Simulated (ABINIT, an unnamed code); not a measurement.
LiF (P6_3mc), treated twice.

The structure is hexagonal, space group P6_3mc (No. 186). The conventional cell has a = 3.061 Å, b = 3.061 Å, c = 4.807 Å, α = 90.00°, β = 90.00°, γ = 120.00°. Li has 4 F at 1.85 to 1.86 Å nearest. Nearest to F lie 4 Li at 1.85 to 1.86 Å. Farther neighbours and most contacts between anions are not listed.

```cif
data_structure
_symmetry_space_group_name_H-M 'P 1'
_symmetry_Int_Tables_number 1
_cell_length_a 3.0609
_cell_length_b 3.0609
_cell_length_c 4.8073
_cell_angle_alpha 90.000
_cell_angle_beta 90.000
_cell_angle_gamma 120.000
_cell_volume 39.01
loop_
_atom_site_label
_atom_site_type_symbol
_atom_site_fract_x
_atom_site_fract_y
_atom_site_fract_z
_atom_site_occupancy
Li1 Li 0.33333 0.66667 0.38115 1
Li2 Li 0.66667 0.33333 0.88115 1
F3 F 0.33333 0.66667 0.99384 1
F4 F 0.66667 0.33333 0.49384 1
```

The cell and positions are those that the Materials Project relaxed with its own functionals (PBE, PBE+U or r2SCAN), kept fixed. This is not the form that LiF usually takes at ambient conditions.

The first (ABINIT, G0W0 on LDA, norm-conserving files, 3×3×2 mesh, 35 bands, screening to 114.3 eV, Godby-Needs plasmon pole) moved the gap on the mesh from 7.63 eV to 12.23 eV.

What gap does the second give (ABINIT, G0W0 on LDA, norm-conserving files, 3×3×2 mesh, 73 bands, screening to 176.9 eV, Godby-Needs plasmon pole)?

12.17 eV, that is −0.06 eV from the first. More bands and a higher cutoff deepen the correlation part, unequally for the two edges.

In the G0W0 run levels were corrected at 1 k point alone, so a gap called «on the mesh» is the least over those, and an edge elsewhere would be missed.

The 3×3×2 mesh is coarse for this cell, which bears on the long-range parts of exchange and screening.

Wall times in the study that this comes from, which may hold more runs than are used here (ABINIT, LDA, LiF, 4 atoms, cutoff 36 Ha), all on 1 thread of Intel Xeon Platinum 8259CL at 2.50GHz (Skylake/Cascade Lake), shared host:

| run | k-mesh | bands | screening cutoff | frequencies | wall time |
| --- | --- | --- | --- | --- | --- |
| SCF | 6×6×4 | – | – | – | 36 s |
| states at fixed density | 3×3×2 | 79 | – | – | 34 s |
| screening | 3×3×2 | 35 | 4.2 Ha | plasmon pole | 7.1 s |
| G0W0 self-energy | 3×3×2 | 35 | 4.2 Ha | plasmon pole | 3.3 s |
| screening | 3×3×2 | 73 | 6.5 Ha | plasmon pole | 17 s |
| G0W0 self-energy | 3×3×2 | 73 | 6.5 Ha | plasmon pole | 8 s |

Each time is that of one step. Some steps read the files of earlier runs, which need not all be listed here.

[Paths, hosts, dates, memory and timing lines, banners, echoed tables and standing remarks are left out of the program output.]

[Logs are printed without paths, hosts, clocks, repeated set-up lines and the standing remarks that a program may print on its own settings, such as how far it seeks lower states.]

[Runs of the session that timed out or met a known fault of the program may be left out.]

[Hosts, paths, dates, database ids (printed as entryN), source tags and the programs' standing remarks are cut or masked in the printed files.]

[G0W0 gaps are taken among the corrected bands and points alone; a level outside them can change the order at an edge.]

[Where the unnamed code stands beside ABINIT at settings called matched, ABINIT's density can come from a denser mesh and the files from another edition; pairs whose starting gaps differed by over 0.03 eV were left out, so agreement reads better than it is.]
